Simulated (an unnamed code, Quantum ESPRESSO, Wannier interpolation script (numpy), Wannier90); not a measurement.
# ZrTi: spin Hall conductivity from Wannier functions, part 2 of 3

Wanted: a Wannier model of ZrTi with spin–orbit coupling and its spin Hall conductivity.

Quantum ESPRESSO and Wannier90; PBE, plane waves, spinors with spin–orbit coupling; Wannier interpolation.

So far. Step 2 (Self-consistent run): The run, held to time reversal, converged; its Fermi energy lies at 13.71 eV on this program's zero.

## Step 7: Check of the interpolation

Level of this step: PBE plane-wave DFT on spinors with spin-orbit coupling, PseudoDojo norm-conserving fully relativistic potentials; Wannier interpolation (Wannier90).

Before any sum the model is held against the path.

Input file w.win:

```
(the same file with)
geninterp = true
```

The run is started by

```sh
> OMP_NUM_THREADS=1 postw90.x w > geninterp.out
```

What it wrote:

```text
[excerpt: banners, tables of k-points and intermediate centres left out]
                                    SYSTEM
                                    ------
                              Lattice Vectors (Ang)
                    a_1     3.111935   0.000000   0.000000
                    a_2     0.000000   3.111935   0.000000
                    a_3     0.000000   0.000000   4.197765
                   Unit Cell Volume:      40.65174  (Ang^3)
                        Reciprocal-Space Vectors (Ang^-1)
                    b_1     2.019061   0.000000   0.000000
                    b_2     0.000000   2.019061   0.000000
                    b_3     0.000000   0.000000   1.496793
 *----------------------------------------------------------------------------*
 |   Site       Fractional Coordinate          Cartesian Coordinate (Ang)     |
 +----------------------------------------------------------------------------+
 | zr   1   0.50000   0.50000   0.50000   |    1.55597   1.55597   2.09888    |
 | ti   1   0.00000   0.00000   0.00000   |    0.00000   0.00000   0.00000    |
 *----------------------------------------------------------------------------*
 *-------------------------------- POSTW90 -----------------------------------*
 |  Number of Wannier Functions               :                36             |
 |  Number of electrons per state             :                 1             |
 |  Scissor shift applied to conduction bands :             0.000             |
 |  Number of valence bands                   :       not defined             |
 |  Fermi energy (eV)                         :             0.000             |
 |  Output verbosity (1=low, 5=high)          :                 1             |
 |  Timing Level (1=low, 5=high)              :                 1             |
[... cut ...]
 *----------------------------------------------------------------------------*
 *----------------------------------------------------------------------------*
 *------------------------Generic Band Interpolation--------------------------*
 |  Compute Properties at given k-points      :                 T             |
 |  Calculate band gradients                  :                 F             |
 |  Write data into a single file             :                 T             |
 *----------------------------------------------------------------------------*
 *---------------------------------- K-MESH ----------------------------------*
 +----------------------------------------------------------------------------+
 |                    Distance to Nearest-Neighbour Shells                    |
 |                    ------------------------------------                    |
 |          Shell             Distance (Ang^-1)          Multiplicity         |
 |          -----             -----------------          ------------         |
 +----------------------------------------------------------------------------+
 | The b-vectors are chosen automatically                                     |
 | The following shells are used:                       1,  2                 |
 +----------------------------------------------------------------------------+
 |                        Shell   # Nearest-Neighbours                        |
 |                        -----   --------------------                        |
 |                          1               4                                 |
 |                          2               2                                 |
 +----------------------------------------------------------------------------+
 | Completeness relation is fully satisfied [Eq. (B1), PRB 56, 12847 (1997)]  |
 +----------------------------------------------------------------------------+
 |                  b_k Vectors (Ang^-1) and Weights (Ang^2)                  |
 |                  ----------------------------------------                  |
 |            No.         b_k(x)      b_k(y)      b_k(z)        w_b           |
 |            ---        --------------------------------     --------        |
 +----------------------------------------------------------------------------+
 |                           b_k Directions (Ang^-1)                          |
 |                           -----------------------                          |
 |            No.           x           y           z                         |
 |            ---        --------------------------------                     |
 +----------------------------------------------------------------------------+
 Reading restart information from file w.chk :
 written on   at 21:27:27 ... done
 *---------------------------------------------------------------------------*
 |                      Generic Band Interpolation routines                  |
 *---------------------------------------------------------------------------*
 |                                All done.                                  |
 *---------------------------------------------------------------------------*
 *===========================================================================*
 *===========================================================================*
 All done: postw90 exiting
```

Wannier model against the run's bands. The electronic bands at the labelled points (eV, zero at the Fermi level; # counts the bands kept):

| point | #5 | #6 | #7 | #8 | #9 | #10 | #11 | #12 |
| --- | --- | --- | --- | --- | --- | --- | --- | --- |
| Γ | -2.06 | -2.06 | 0.70 | 0.70 | 0.73 | 0.73 | 1.15 | 1.15 |
| halfway | -1.40 | -1.40 | 0.09 | 0.09 | 1.02 | 1.02 | 1.15 | 1.15 |
| X | -0.45 | -0.45 | -0.17 | -0.17 | -0.09 | -0.09 | -0.01 | -0.01 |
| halfway | -1.33 | -1.33 | -1.07 | -1.07 | 0.28 | 0.28 | 0.62 | 0.62 |
| M | -1.88 | -1.88 | -1.87 | -1.86 | 2.54 | 2.54 | 2.66 | 2.66 |
| halfway | -0.75 | -0.75 | -0.52 | -0.52 | -0.24 | -0.23 | 0.98 | 0.98 |
| Γ | -2.06 | -2.06 | 0.70 | 0.70 | 0.73 | 0.73 | 1.15 | 1.15 |
| halfway | -1.71 | -1.71 | 0.53 | 0.53 | 1.01 | 1.01 | 1.04 | 1.04 |
| Z | -0.93 | -0.93 | -0.52 | -0.51 | 1.17 | 1.17 | 1.51 | 1.51 |
| halfway | -0.46 | -0.46 | -0.21 | -0.20 | 0.71 | 0.72 | 0.98 | 0.98 |
| R | 0.44 | 0.44 | 0.51 | 0.51 | 0.74 | 0.75 | 0.77 | 0.77 |

The same for DFT:

| point | #5 | #6 | #7 | #8 | #9 | #10 | #11 | #12 |
| --- | --- | --- | --- | --- | --- | --- | --- | --- |
| Γ | -2.06 | -2.06 | 0.70 | 0.70 | 0.73 | 0.73 | 1.15 | 1.15 |
| X | -0.48 | -0.48 | -0.17 | -0.17 | -0.09 | -0.09 | -0.01 | -0.01 |
| M | -1.88 | -1.88 | -1.87 | -1.87 | 2.52 | 2.52 | 2.64 | 2.64 |
| Γ | -2.06 | -2.06 | 0.70 | 0.70 | 0.73 | 0.73 | 1.15 | 1.15 |
| Z | -0.92 | -0.92 | -0.51 | -0.51 | 1.09 | 1.09 | 1.53 | 1.53 |
| R | 0.46 | 0.46 | 0.51 | 0.51 | 0.65 | 0.65 | 0.80 | 0.80 |

Numbers from this step:

| Property | Result |
| --- | --- |
| miss along the path near the Fermi energy, r.m.s. | 0.0205 eV |
| miss along the path near the Fermi energy, largest | 0.0934 eV |

## Step 8: Sums over the zone

Now the model is summed over the zone. Several meshes show the convergence; the finer ones use the symmetry of the state to skip equivalent points.

A script takes Wannier90's subspace and gauge as they are, with no iterations of its own, and reads the exact spin matrices. Pairs of states closer than 0.02 eV are damped in the spin and orbital sums (the key broadening serves the optics alone). Meshes are rounded to multiples of the Wannier mesh, and the results are averaged over the point group, which imposes its zeros and equalities. The key l_leaves_out drops the listed p shells from the orbital operator. 

Input file berry.in:

```
seed = w
model = wannier90
reduce_mesh = true
fermi_energy = 13.70812
temperature = 100
threads = 2
electrons = 8
meshes = 25 25 15  50 50 30  70 70 42
outer_window = 7.73 48.58
frozen_window = 7.73 16.71
l_leaves_out = 2 5  # p shells of the metals
broadening = 0.05
```

The run is started by

```sh
> python berry.py berry.in
```

What it wrote:

```text
Wannier interpolation of Berry-phase quantities

 bands 74, functions 36, k-points 75 (5 5 3), neighbours 6
 states in the outer window: 66 to 72; frozen: 12 to 18
 subspace: Omega_I = 36.0701 A^2 [...]; least singular value of the projections 5.16e-02; [...]; share on the trial orbitals 0.9708
 total spread 44.0170 A^2
   n      centre (A)                     spread (A^2)
   1    2.2203    2.2202    2.0990     1.4668
   2    1.5560    1.5560    1.0846     1.2926
   3    1.5559    1.5560    3.1131     1.2925
   4    1.5560    1.5560    3.1131     1.2925
   5    1.5560    1.5560    2.0989     1.2295
   6    0.8916    0.8918    2.0989     1.4675
[...]
sums are averaged over 32 operations of the point group (16 with time reversal)
 Fermi level of the model for 8 electrons at 100 K: 13.7050 eV (-3 meV from the typed one)
 model ready after 19 s

 anomalous Hall conductivity at the Fermi level (S/cm)
   mesh            T = 0: yz          zx          xy    |  T: yz          zx          xy       seconds   points summed
   25   25   15          0.0         0.0         0.0  |         0.0         0.0         0.0      21.3      9375
   50   50   30          0.0         0.0         0.0  |         0.0         0.0         0.0      22.2      9450
   70   70   42          0.0         0.0         0.0  |         0.0         0.0         0.0      48.2     21600
 mesh 25 25 15: spin Hall z:xy x:yz y:zx    -117.2     127.4     126.9; orbital    3369.0    3389.6    3256.6; Nernst   0.000   0.000   0.000
 mesh 50 50 30: spin Hall z:xy x:yz y:zx     -34.7     122.4     119.2; orbital    3366.4    3376.5    3304.5; Nernst   0.000   0.000   0.000
 mesh 70 70 42: spin Hall z:xy x:yz y:zx     -53.7     133.4     131.3; orbital    3360.8    3465.6    3294.3; Nernst   0.000   0.000   0.000
 largest part removed by the averaging on the shifted mesh 25 25 15 (noise of model and mesh): ahc 39, shc 44, ohc 283

 at the Fermi level, T = 100 K: states below 7.997, density of states 3.538 /eV a cell
[...]
plasma energies xx yy zz (eV):    5.880    5.880    5.439
[...]
spin Hall conductivity ((hbar/e) S/cm); rows current, columns field
   x         0.0        0.0        0.0
             0.0        0.0      133.4
             0.0     -131.3        0.0
   y         0.0        0.0     -133.4
             0.0        0.0        0.0
           131.3        0.0        0.0
   z         0.0      -53.7        0.0
            53.7        0.0        0.0
             0.0        0.0        0.0
 orbital (atom-centred) Hall conductivity ((hbar/e) S/cm); rows current, columns field
   x         0.0        0.0        0.0
             0.0        0.0     3465.6
             0.0    -3294.3        0.0
   y         0.0        0.0    -3465.6
             0.0        0.0        0.0
          3294.3        0.0        0.0
   z         0.0     3360.8        0.0
         -3360.8        0.0        0.0
             0.0        0.0        0.0
[...]
done after 111 s
```

Wall time 1.9 min (2 threads); peak memory 2.1 GiB; 3.6 min of CPU time.

The model follows the run's bands within 1.5 eV of the Fermi energy to 20 meV r.m.s. and 93 meV at worst, inside the 50 and 400 meV that were set as limits.

On the meshes from coarse to fine the spin Hall component z:xy at 100 K reads -117, -35 and -54 (hbar/e) S/cm. The last step changes it by about 35 %, so the sum is not converged.

T = 100 K, mesh [70, 70, 42]. The spin Hall conductivity by shift of the Fermi energy, zero at the neutral filling; values in (hbar/e) S/cm:

| shift of the Fermi energy (eV) | z:xy | x:yz | y:zx |
| --- | --- | --- | --- |
| -1.50 | 86.8 | -106 | -85.5 |
| -1.35 | 147 | 45.8 | 108 |
| -1.20 | 739 | 198 | 250 |
| -1.05 | 59.2 | 58.1 | 86.8 |
| -0.95 | 42 | 69.6 | 96.5 |
| -0.80 | 82.1 | 103 | 147 |
| -0.65 | 99.8 | 230 | 226 |
| -0.50 | -143 | -15.2 | 12 |
| -0.35 | -95.7 | 175 | 206 |
| -0.20 | 35.7 | 107 | 107 |
| -0.05 | -49 | 140 | 138 |
| 0.00 | -53.7 | 133 | 131 |
| 0.05 | -43.6 | 77 | 70 |
| 0.20 | -38.4 | 67.8 | 37.9 |
| 0.35 | 64.4 | 27 | -27.4 |
| 0.50 | -85.5 | -156 | -141 |
| 0.65 | -326 | -264 | -256 |
| 0.80 | -401 | -222 | -236 |
| 0.95 | -382 | -271 | -309 |
| 1.05 | -507 | -300 | -334 |
| 1.20 | -460 | -325 | -339 |
| 1.35 | -31.6 | -360 | -405 |
| 1.50 | -126 | -234 | -239 |

The orbital current is built from atom-centred L of d and f shells and p of p-block atoms; its size, and at times its sign, hang on that choice and on the model.

T = 100 K, mesh [70, 70, 42]. The orbital Hall conductivity by shift of the Fermi energy, zero at the neutral filling; values in (hbar/e) S/cm:

| shift of the Fermi energy (eV) | z:xy | x:yz | y:zx |
| --- | --- | --- | --- |
| -1.50 | 3847 | 3619 | 3134 |
| -1.40 | 4385 | 3833 | 3191 |
| -1.30 | 5624 | 4023 | 2646 |
| -1.20 | 5584 | 3996 | 3095 |
| -1.10 | 4549 | 3708 | 3648 |
| -1.00 | 4085 | 3682 | 3908 |
| -0.90 | 3997 | 3687 | 3858 |
| -0.80 | 3764 | 3684 | 3684 |
| -0.65 | 3213 | 3619 | 3160 |
| -0.55 | 3108 | 3854 | 3421 |
| -0.45 | 2974 | 3893 | 3836 |
| -0.35 | 3251 | 3760 | 3666 |
| -0.25 | 3594 | 3702 | 3213 |
| -0.15 | 3589 | 3620 | 3318 |
| -0.05 | 3394 | 3497 | 3306 |
| 0.00 | 3361 | 3466 | 3294 |
| 0.05 | 3385 | 3433 | 3265 |
| 0.15 | 3470 | 3522 | 3211 |
| 0.25 | 3602 | 3762 | 3192 |
| 0.35 | 3798 | 3809 | 3188 |
| 0.45 | 4020 | 3885 | 3215 |
| 0.55 | 3913 | 3878 | 3367 |
| 0.65 | 3756 | 3870 | 3387 |
| 0.80 | 4099 | 3810 | 3950 |
| 0.90 | 3868 | 3814 | 4075 |
| 1.00 | 3267 | 3915 | 4279 |
| 1.10 | 2845 | 3973 | 4552 |
| 1.20 | 2963 | 3879 | 4484 |
| 1.30 | 3252 | 4044 | 4154 |
| 1.40 | 3263 | 4015 | 4042 |
| 1.50 | 3111 | 3832 | 3968 |

Lorentzian half width 0.05 eV; sound only where both levels lie in the frozen window. The interband conductivity by photon energy:

| photon energy (eV) | Re xx = Re yy (S/cm) | Re zz (S/cm) |
| --- | --- | --- |
| 0.000 | 1325 | 944 |
| 0.200 | 2781 | 1568 |
| 0.400 | 2615 | 3058 |
| 0.600 | 2666 | 4583 |
| 0.800 | 4069 | 3773 |
| 1.000 | 4987 | 4038 |
| 1.200 | 5142 | 4719 |
| 1.400 | 5442 | 5647 |
| 1.600 | 5542 | 6555 |
| 1.800 | 5505 | 5833 |
| 2.000 | 5411 | 5977 |
| 2.200 | 5146 | 6145 |
| 2.400 | 5382 | 6357 |
| 2.600 | 5397 | 6413 |
| 2.800 | 5343 | 7509 |
| 3.000 | 6275 | 9531 |
| 3.200 | 7079 | 8141 |
| 3.400 | 7862 | 7087 |
| 3.600 | 8036 | 6901 |
| 3.800 | 7341 | 6106 |
| 4.000 | 6312 | 5357 |
| 4.200 | 6167 | 4985 |
| 4.400 | 5675 | 4737 |
| 4.600 | 4987 | 4650 |
| 4.800 | 4340 | 4204 |
| 5.000 | 3979 | 4508 |
| 5.200 | 3639 | 4259 |
| 5.400 | 3288 | 3724 |
| 5.600 | 2942 | 3255 |
| 5.800 | 2646 | 2847 |
| 6.000 | 2551 | 2571 |

(Part 2 of 3 ends here.)

[Logs and program files are shortened in this print: banners, set-up blocks, solver, clock and traceback lines can be left out without a mark of their own.]

[Logs are printed without paths, hosts, clocks, repeated set-up lines and the standing remarks that a program may print on its own settings, such as how far it seeks lower states.]

[Hosts, paths, dates, database ids (printed as entryN), source tags and the programs' standing remarks are cut or masked in the printed files.]

[Where a cell is said to come from a database of computed structures, the database is the Materials Project.]

[Lattice constants of own cells that a recipe calls measured were typed without a cited source.]

[This study's Quantum ESPRESSO runs used version 7.5.]
